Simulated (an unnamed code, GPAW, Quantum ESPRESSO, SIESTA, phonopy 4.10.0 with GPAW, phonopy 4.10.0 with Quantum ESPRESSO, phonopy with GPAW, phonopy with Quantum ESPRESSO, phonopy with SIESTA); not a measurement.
## CdS (Greenockite): modes at Γ in several programs

Is this structure of CdS (Greenockite) stable at the zone centre, and do the programs agree?

Main program and level: Quantum ESPRESSO 7.5; DFT LDA, scalar-relativistic, plane waves, JTH PAW pseudopotentials (first level).

This is a report of a sequence of runs, with most program output left out.

The database entry behind the starting cell differs from later determinations by our own check (about 0.35 % long), so it need not match the best structure at ambient conditions.

## 1. The starting structure

The structure is hexagonal, space group P6_3mc (No. 186). Conventional cell: a = 4.150 Å, b = 4.150 Å, c = 6.737 Å, α = 90.00°, β = 90.00°, γ = 120.00°. Nearest to Cd lie 4 S at 2.53 to 2.54 Å. Nearest to S lie 4 Cd at 2.53 to 2.54 Å. Farther neighbours and most contacts between anions are not listed.

As a file:

```cif
data_structure
_symmetry_space_group_name_H-M 'P 1'
_symmetry_Int_Tables_number 1
_cell_length_a 4.1500
_cell_length_b 4.1500
_cell_length_c 6.7370
_cell_angle_alpha 90.000
_cell_angle_beta 90.000
_cell_angle_gamma 120.000
_cell_volume 100.48
loop_
_atom_site_label
_atom_site_type_symbol
_atom_site_fract_x
_atom_site_fract_y
_atom_site_fract_z
_atom_site_occupancy
Cd1 Cd 0.33333 0.66667 0.00000 1
Cd2 Cd 0.66667 0.33333 0.50000 1
S3 S 0.33333 0.66667 0.37500 1
S4 S 0.66667 0.33333 0.87500 1
```

## 2. A probe with smearing

A cheap run with smearing and empty bands tells whether the crystal has a gap, which sets the smearing width and the k meshes later on.

This step: DFT LDA, scalar-relativistic, plane waves, PAW; PAW set soft_1 (unnamed code).

input.yaml reads:

```yaml
crystal:
  lattice:
    - [4.15, 0.0, 0.0]
    - [-2.075, 3.5940054257, 0.0]
    - [0.0, 0.0, 6.737]
  atoms:
    - { symbol: Cd, position: [0.3333333333, 0.6666666667, 0.0] }
    - { symbol: Cd, position: [0.6666666667, 0.3333333333, 0.5] }
    - { symbol: S, position: [0.3333333333, 0.6666666667, 0.375] }
    - { symbol: S, position: [0.6666666667, 0.3333333333, 0.875] }
kpoints:
  mp_grid: { grid: [6, 6, 4] }
hamiltonian:
  xc: lda
  pseudopotentials: { kind: paw, paw: { folder: soft_1 }, xc_functional: pbe }
scf:
  occupations: { method: gaussian, width: 0.1 }
output:
  forces: true
  stress: true
  eigenvalues: true
```

On the command line:

```bash
$ dft run input.yaml --threads 4 --pin off --max-ram 9216MiB --backend cpu --events-out ev --progress --plain --runs-dir out
```

Wall time 1.4 s (4 threads of Arm Neoverse V2, shared host); peak memory 0.35 GiB; 4.9 s of CPU time.

Worked out from the results:

| Property | Result |
| --- | --- |
| pressure | -3.105 GPa |
| gap on the k-mesh | 0.9104 eV |
| volume per atom | 25.12 Å³ |

A gap of 0.91 eV opens on this mesh, so the crystal is taken as an insulator; the start stands at -3.1 GPa.

## 3. The level's own cell, Quantum ESPRESSO LDA

A level has its own equilibrium cell, which is sought here; levels that aren't relaxed below take the first one's cell. Plane waves with JTH PAW potentials: the basis doesn't move with the atoms and converges with the cutoff.

This step: DFT LDA, scalar-relativistic, plane waves, JTH PAW pseudopotentials (Quantum ESPRESSO 7.5).

relax.py reads:

```python
import os
import numpy as np
from ase.io import read, write
from ase.calculators.espresso import Espresso, EspressoProfile
from ase.constraints import FixSymmetry
from ase.optimize import BFGS
from ase.filters import FrechetCellFilter

def calculator(label):
    return Espresso(profile=EspressoProfile(command='mpirun -n 4 pw.x -nk 4', pseudo_dir=os.path.abspath('pseudo')), directory=label,
                    pseudopotentials={'Cd': 'Cd.upf', 'S': 'S.upf'}, kpts=(9, 9, 4),
                    input_data=dict(ecutwfc=54.0, ecutrho=270.0, occupations='smearing', smearing='gaussian', degauss=0.002, conv_thr=1e-10,
                                    mixing_beta=0.7, electron_maxstep=200, tprnfor=True, tstress=True, disk_io='none'))

atoms = read('POSCAR')
atoms.set_constraint(FixSymmetry(atoms, symprec=1e-3))
atoms.calc = calculator('relax')
opt = BFGS(FrechetCellFilter(atoms), trajectory='relax.traj')
if not opt.run(fmax=0.002, steps=80):
    raise RuntimeError('relaxation not converged')
print('cell', atoms.cell.cellpar().round(4), 'volume per atom', round(atoms.get_volume() / len(atoms), 4))
```

POSCAR reads:

```
Cd S 
 1.0000000000000000
     4.1500000000000004    0.0000000000000000    0.0000000000000000
    -2.0750000000000002    3.5940054256999998    0.0000000000000000
     0.0000000000000000    0.0000000000000000    6.7370000000000001
 Cd  S  
   2   2
Direct
  0.3333333332999999  0.6666666667000000  0.0000000000000000
  0.6666666666999999  0.3333333333000000  0.5000000000000000
  0.3333333332999999  0.6666666667000000  0.3749999999999999
  0.6666666666999999  0.3333333333000000  0.8749999999999999
```

On the command line:

```bash
$ python relax.py
```

Relaxation path:

```csv
step,energy less that of the first step (eV),largest force (eV/Å),volume (Å³)
1,0.0000,0.0618,100.48
2,-0.0104,0.0524,99.93
3,-0.0502,0.0485,94.87
4,-0.0511,0.0323,95.26
5,-0.0512,0.0255,95.25
6,-0.0512,0.0012,95.17
7,-0.0512,0.0015,95.17
8,-0.0512,0.0030,95.14
9,-0.0512,0.0030,95.14
10,-0.0512,0.0016,95.15
11,-0.0512,0.0004,95.16
```

```csv
"conventional cell, symmetrised",before,after,change
a (Å),4.150,4.070,-1.9 %
b (Å),4.150,4.070,-1.9 %
c (Å),6.737,6.633,-1.5 %
volume (Å³/atom),25.12,23.79,-5.3 %
```

The relaxed structure:

```xyz
4
Lattice="4.0701 0.0000 0.0000 -2.0351 3.5248 0.0000 0.0000 0.0000 6.6331" Properties=species:S:1:pos:R:3 pbc="T T T"
Cd    0.0000    2.3499   -0.0035
Cd    2.0351    1.1749    3.3130
S     0.0000    2.3499    2.4909
S     2.0351    1.1749    5.8075
```

Numbers from this step:

| Quantity | Value |
| --- | --- |
| volume per atom | 23.79 Å³ |

The cutoff is raised for this step, since the stress converges more slowly than the forces and a low one would shrink the cell.

## 4. Displaced cells, Quantum ESPRESSO LDA (own cell)

At the zone centre all cells move alike, so single atoms of the unit cell are moved, by 0.02 Å along the few directions that symmetry leaves unlike.

forces.py reads:

```python
import os
import numpy as np
from ase.io import read, write
from ase.calculators.espresso import Espresso, EspressoProfile
from glob import glob

def calculator(label):
    return Espresso(profile=EspressoProfile(command='mpirun -n 4 pw.x -nk 4', pseudo_dir=os.path.abspath('pseudo')), directory=label,
                    pseudopotentials={'Cd': 'Cd.upf', 'S': 'S.upf'}, kpts=(9, 9, 4),
                    input_data=dict(ecutwfc=40.0, ecutrho=200.0, occupations='smearing', smearing='gaussian', degauss=0.002, conv_thr=1e-10,
                                    mixing_beta=0.7, electron_maxstep=200, tprnfor=True, tstress=False, disk_io='none'))

forces = []
for name in sorted(glob('POSCAR-*')):
    atoms = read(name, format='vasp')
    atoms.calc = calculator(name.replace('POSCAR', 'disp'))
    forces.append(atoms.get_forces())
    print(name, 'energy', round(atoms.get_potential_energy(), 6), 'eV  largest force', round(float(abs(forces[-1]).max()), 5), 'eV/A', flush=True)
np.save('forces.npy', np.array(forces))
```

POSCAR reads:

```
Cd S 
 1.0000000000000000
     4.0701062700337385    0.0000000000000000    0.0000000000000000
    -2.0350531100168694    3.5248154403853009    0.0000000000000000
     0.0000000000000000    0.0000000000000000    6.6330952999999999
 Cd  S  
   2   2
Direct
  0.3333333333333333  0.6666666666666666 -0.0005322000000000
  0.6666666666666666  0.3333333333333333  0.4994678000000001
  0.3333333333333333  0.6666666666666666  0.3755322000000000
  0.6666666666666666  0.3333333333333333  0.8755322000000000
```

displace.py reads:

```python
import phonopy
from phonopy.interface.calculator import read_crystal_structure, write_supercells_with_displacements

cell, info = read_crystal_structure('POSCAR', interface_mode='vasp')
ph = phonopy.Phonopy(cell, supercell_matrix=[1, 1, 1], primitive_matrix='P')
ph.generate_displacements(distance=0.02)
write_supercells_with_displacements('vasp', ph.supercell, ph.supercells_with_displacements)
ph.save('phonopy_disp.yaml')
print(len(ph.supercells_with_displacements), 'displaced supercells of', len(ph.supercell), 'atoms')
```

On the command line:

```bash
$ python displace.py
$ python forces.py
```

The largest force components lie between 0.12 and 0.14 eV/Å. The forces are taken at 40 Ry, well under the cutoff of the relaxation, so they carry a larger basis error.

## 5. Force constants by phonopy, Quantum ESPRESSO LDA (own cell)

Forces over shifts give the constants, symmetry fills in the rest, and the drift of the forces is removed so that the acoustic modes vanish at Γ.

phonons.py reads:

```python
import numpy as np
import phonopy

ph = phonopy.load('phonopy_disp.yaml', produce_fc=False, is_nac=False)
f = np.load('forces.npy')
ph.forces = f - f.mean(axis=1, keepdims=True)
ph.produce_force_constants()
ph.symmetrize_force_constants()
ph.run_qpoints([[0, 0, 0]])
print('THz', np.round(ph.qpoints.frequencies[0], 3))
ph.set_irreps([0, 0, 0], degeneracy_tolerance=0.05)
ph.show_irreps()
```

On the command line:

```bash
$ python phonons.py
```

Numbers from this step:

| Property | Result |
| --- | --- |
| highest optical zone-centre mode (no LO-TO term) | 308.5 cm⁻¹ |
| lowest optical zone-centre mode | 41.19 cm⁻¹ |

No LO-TO term; unit eigenvectors of the mass-weighted matrix. Modes at Γ, with each element's share of the kinetic energy:

```csv
mode,frequency (cm⁻¹),Cd %,S %
1,0.0,78,22
2,0.0,78,22
3,0.0,78,22
4,41.2,83,17
5,41.2,83,17
6,137.4,97,3
7,241.4,22,78
8,248.5,22,78
9,248.5,22,78
10,262.1,17,83
11,262.1,17,83
12,308.5,3,97
```

Displacements in mode 4 (41.2 cm⁻¹), the largest set to 1:
```
Cd1 -0.27 -1.00  0.00
Cd2  0.27  1.00  0.00
S3   0.23  0.86  0.00
S4  -0.23 -0.86  0.00
```

Displacements in mode 12 (308.5 cm⁻¹), the largest set to 1:
```
Cd1  0.00  0.00 -0.10
Cd2  0.00  0.00  0.10
S3   0.00  0.00  1.00
S4   0.00  0.00 -1.00
```

The lowest optical mode at Γ lies at 41 cm⁻¹.

## 6. The level's own cell, GPAW LDA

A level has its own equilibrium cell, which is sought here; levels that aren't relaxed below take the first one's cell. Plane waves don't move with the atoms and converge with the cutoff; the PAW setups add fixed atomic parts.

This step: DFT LDA, scalar-relativistic, plane waves, GPAW PAW setups (GPAW 26.7.0).

relax.py reads:

```python
import os
import numpy as np
from ase.io import read, write
from gpaw import GPAW, PW, FermiDirac
from ase.constraints import FixSymmetry
from ase.optimize import BFGS
from ase.filters import FrechetCellFilter

def calculator(label):
    return GPAW(mode=PW(650), xc='LDA', kpts={'size': (9, 9, 4), 'gamma': True}, occupations=FermiDirac(0.01),
                convergence={'forces': 1e-4, 'density': 1e-7}, maxiter=200, txt=label + '.txt')

atoms = read('POSCAR')
atoms.set_constraint(FixSymmetry(atoms, symprec=1e-3))
atoms.calc = calculator('relax')
opt = BFGS(FrechetCellFilter(atoms), trajectory='relax.traj')
if not opt.run(fmax=0.002, steps=80):
    raise RuntimeError('relaxation not converged')
print('cell', atoms.cell.cellpar().round(4), 'volume per atom', round(atoms.get_volume() / len(atoms), 4))
```

POSCAR is that of step 4.

On the command line:

```bash
$ mpirun -n 4 gpaw python relax.py
```

Little changed from the start: no atom moved by 0.005 Å and no cell edge by 0.1 %.

Numbers from this step:

```yaml
volume_per_atom: 23.77 Å³
```

Its volume is 0.1 % below that of the first level. The cutoff is raised for this step, since the stress converges more slowly than the forces and a low one would shrink the cell.

## 7. Displaced cells, GPAW LDA (own cell)

forces.py reads:

```python
import os
import numpy as np
from ase.io import read, write
from gpaw import GPAW, PW, FermiDirac
from glob import glob
from ase.parallel import parprint, world

def calculator(label):
    return GPAW(mode=PW(600), xc='LDA', kpts={'size': (9, 9, 4), 'gamma': True}, occupations=FermiDirac(0.01),
                convergence={'forces': 1e-4, 'density': 1e-7}, maxiter=200, txt=label + '.txt')

forces = []
for name in sorted(glob('POSCAR-*')):
    atoms = read(name, format='vasp')
    atoms.calc = calculator(name.replace('POSCAR', 'disp'))
    forces.append(atoms.get_forces())
    parprint(name, 'energy', round(atoms.get_potential_energy(), 6), 'eV  largest force', round(float(abs(forces[-1]).max()), 5), 'eV/A', flush=True)
if world.rank == 0:
    np.save('forces.npy', np.array(forces))
```

POSCAR reads:

```
Cd S 
 1.0000000000000000
     4.0689711347191251    0.0000000000000000    0.0000000000000000
    -2.0344855923595624    3.5238323554985995    0.0000000000000000
     0.0000000000000000    0.0000000000000000    6.6313124999999982
 Cd  S  
   2   2
Direct
  0.3333333333333333  0.6666666666666666 -0.0005187000000000
  0.6666666666666666  0.3333333333333333  0.4994813000000000
  0.3333333333333333  0.6666666666666666  0.3755184999999999
  0.6666666666666666  0.3333333333333333  0.8755184999999999
```

displace.py is that of step 4.

On the command line:

```bash
$ python displace.py
$ mpirun -n 4 gpaw python forces.py
```

Worked out from the results:

```yaml
net_force_left_over_by_displaced_cell: 1.00e-5, 1.00e-5, 1.00e-5, 1.00e-5 eV/Å
```

The largest force components lie between 0.12 and 0.14 eV/Å.

## 8. From forces to phonons, GPAW LDA (own cell)

phonons.py is that of step 5.

On the command line:

```bash
$ python phonons.py
```

Worked out from the results:

```yaml
highest_optical_zone_centre_mode_no_lo_to_term: 308.2 cm⁻¹
lowest_optical_zone_centre_mode: 41.99 cm⁻¹
```

No LO-TO term; unit eigenvectors of the mass-weighted matrix. The modes at Γ (shares of kinetic energy by element, %):

```csv
mode,frequency (cm⁻¹),Cd %,S %
1,0.0,78,22
2,0.0,78,22
3,0.0,78,22
4,42.0,83,17
5,42.0,83,17
6,137.2,97,3
7,241.3,22,78
8,248.2,22,78
9,248.2,22,78
10,261.6,17,83
11,261.6,17,83
12,308.2,3,97
```

The highest optical mode goes from 308.5 cm⁻¹ in the first level to 308.2 cm⁻¹, in a cell 0.1 % smaller.

## 9. The two compared: Quantum ESPRESSO LDA JTH PAW 40 (own cell) and GPAW LDA 600 (own cell)

Modes are matched by rank at each shared wavevector, so modes of unlike symmetry can be paired where their order differs.

Worked out from the results:

```yaml
root_mean_square_difference: 0.48 cm⁻¹
largest_difference: 0.8 cm⁻¹
```

Mode numbers are those of the first run; the acoustic modes at Γ are left out. Frequencies side by side, by row:

```csv
q (reciprocal lattice),mode,Quantum ESPRESSO LDA JTH PAW 40 (own cell) (cm⁻¹),GPAW LDA 600 (own cell) (cm⁻¹)
0 0 0,4,41.19,41.99
0 0 0,5,41.19,41.99
0 0 0,6,137.4,137.2
0 0 0,7,241.4,241.3
0 0 0,8,248.5,248.2
0 0 0,9,248.5,248.2
0 0 0,10,262.1,261.6
0 0 0,11,262.1,261.6
0 0 0,12,308.5,308.2
```

The largest difference on the solved modes is 0.80 cm⁻¹, 0.26 % of the first level's highest frequency.

## 10. Relaxing the cell, SIESTA LDA DZP

A level has its own equilibrium cell, which is sought here; levels that aren't relaxed below take the first one's cell. Strictly confined atomic orbitals (DZP) keep the basis small; forces then carry an error of the basis and a ripple from the real-space grid.

This step: DFT LDA, numerical atomic orbitals (DZP), PseudoDojo norm-conserving pseudopotentials converted to PSML (SIESTA 5.4.2).

relax.py reads:

```python
import os
import numpy as np
from ase.io import read, write
from ase.units import Rydberg
from ase.calculators.siesta import Siesta
from ase.calculators.siesta.parameters import Species
from ase.constraints import FixSymmetry
from ase.optimize import BFGS
from ase.filters import FrechetCellFilter

def calculator(label):
    return Siesta(label='siesta', directory=label, command='mpirun -n 4 siesta < PREFIX.fdf > PREFIX.out', xc='PW92', basis_set='DZP',
                  energy_shift=0.005 * Rydberg, mesh_cutoff=800 * Rydberg, spin='non-polarized', pseudo_path=os.path.abspath('pseudo'), symlink_pseudos=True,
                  species=[Species(symbol=e, basis_set='DZP', pseudopotential=e + '.psml') for e in ['Cd', 'S']],
                  fdf_arguments={'kgrid.MonkhorstPack': ['9 0 0 0.0', '0 9 0 0.0', '0 0 4 0.0'], 'SCF.DM.Tolerance': 1e-6, 'MaxSCFIterations': 200, 'SCF.MustConverge': True,
                                 'ElectronicTemperature': '0.01 eV', 'SCF.Mixer.Weight': 0.2, 'SCF.Mixer.History': 8, 'Diag.ParallelOverK': True,
                                 'Grid.CellSampling': ['0.5 0.5 0.0', '0.5 0.0 0.5', '0.0 0.5 0.5']})

atoms = read('POSCAR')
atoms.set_constraint(FixSymmetry(atoms, symprec=1e-3))
atoms.calc = calculator('relax')
opt = BFGS(FrechetCellFilter(atoms), trajectory='relax.traj')
if not opt.run(fmax=0.002, steps=80):
    raise RuntimeError('relaxation not converged')
print('cell', atoms.cell.cellpar().round(4), 'volume per atom', round(atoms.get_volume() / len(atoms), 4))
```

POSCAR reads:

```
Cd S 
 1.0000000000000000
     4.0701062700337385    0.0000000000000000    0.0000000000000000
    -2.0350531100168694    3.5248154403853009    0.0000000000000000
     0.0000000000000000    0.0000000000000000    6.6330952999999999
 Cd  S  
   2   2
Direct
  0.3333333333333333  0.6666666666666666 -0.0005322000000000
  0.6666666666666666  0.3333333333333333  0.4994678000000001
  0.3333333333333333  0.6666666666666666  0.3755322000000000
  0.6666666666666666  0.3333333333333333  0.8755322000000000
```

On the command line:

```bash
$ python relax.py
```

The steps of the relaxation:

```csv
step,energy less that of the first step (eV),largest force (eV/Å),volume (Å³)
1,0.0000,0.0023,95.16
2,0.0000,0.0029,95.13
3,-0.0002,0.0071,94.88
4,-0.0002,0.0066,94.87
5,-0.0003,0.0037,94.83
6,-0.0003,0.0063,94.86
7,-0.0003,0.0067,94.90
8,-0.0003,0.0046,94.92
9,-0.0003,0.0010,94.92
10,-0.0003,0.0002,94.91
```

```csv
"conventional cell, symmetrised",before,after,change
a (Å),4.070,4.072,+0.1 %
b (Å),4.070,4.072,+0.1 %
c (Å),6.633,6.608,-0.4 %
volume (Å³/atom),23.79,23.73,-0.3 %
```

Final coordinates:

```xyz
4
Lattice="4.0724 0.0000 0.0000 -2.0362 3.5268 0.0000 0.0000 0.0000 6.6082" Properties=species:S:1:pos:R:3 pbc="T T T"
Cd    0.0000    2.3512   -0.0071
Cd    2.0362    1.1756    3.2970
S     0.0000    2.3512    2.4851
S     2.0362    1.1756    5.7893
```

Numbers from this step:

```yaml
volume_per_atom: 23.73 Å³
```

Its volume is 0.3 % below that of the first level.

(Part 1 of 2 ends here.)

[Host names and launcher messages were left out of these logs when they were recorded.]

[Logs are printed without paths, hosts, clocks, repeated set-up lines and the standing remarks that a program may print on its own settings, such as how far it seeks lower states.]

[Hosts, paths, dates, database ids (printed as entryN), source tags and the programs' standing remarks are cut or masked in the printed files.]
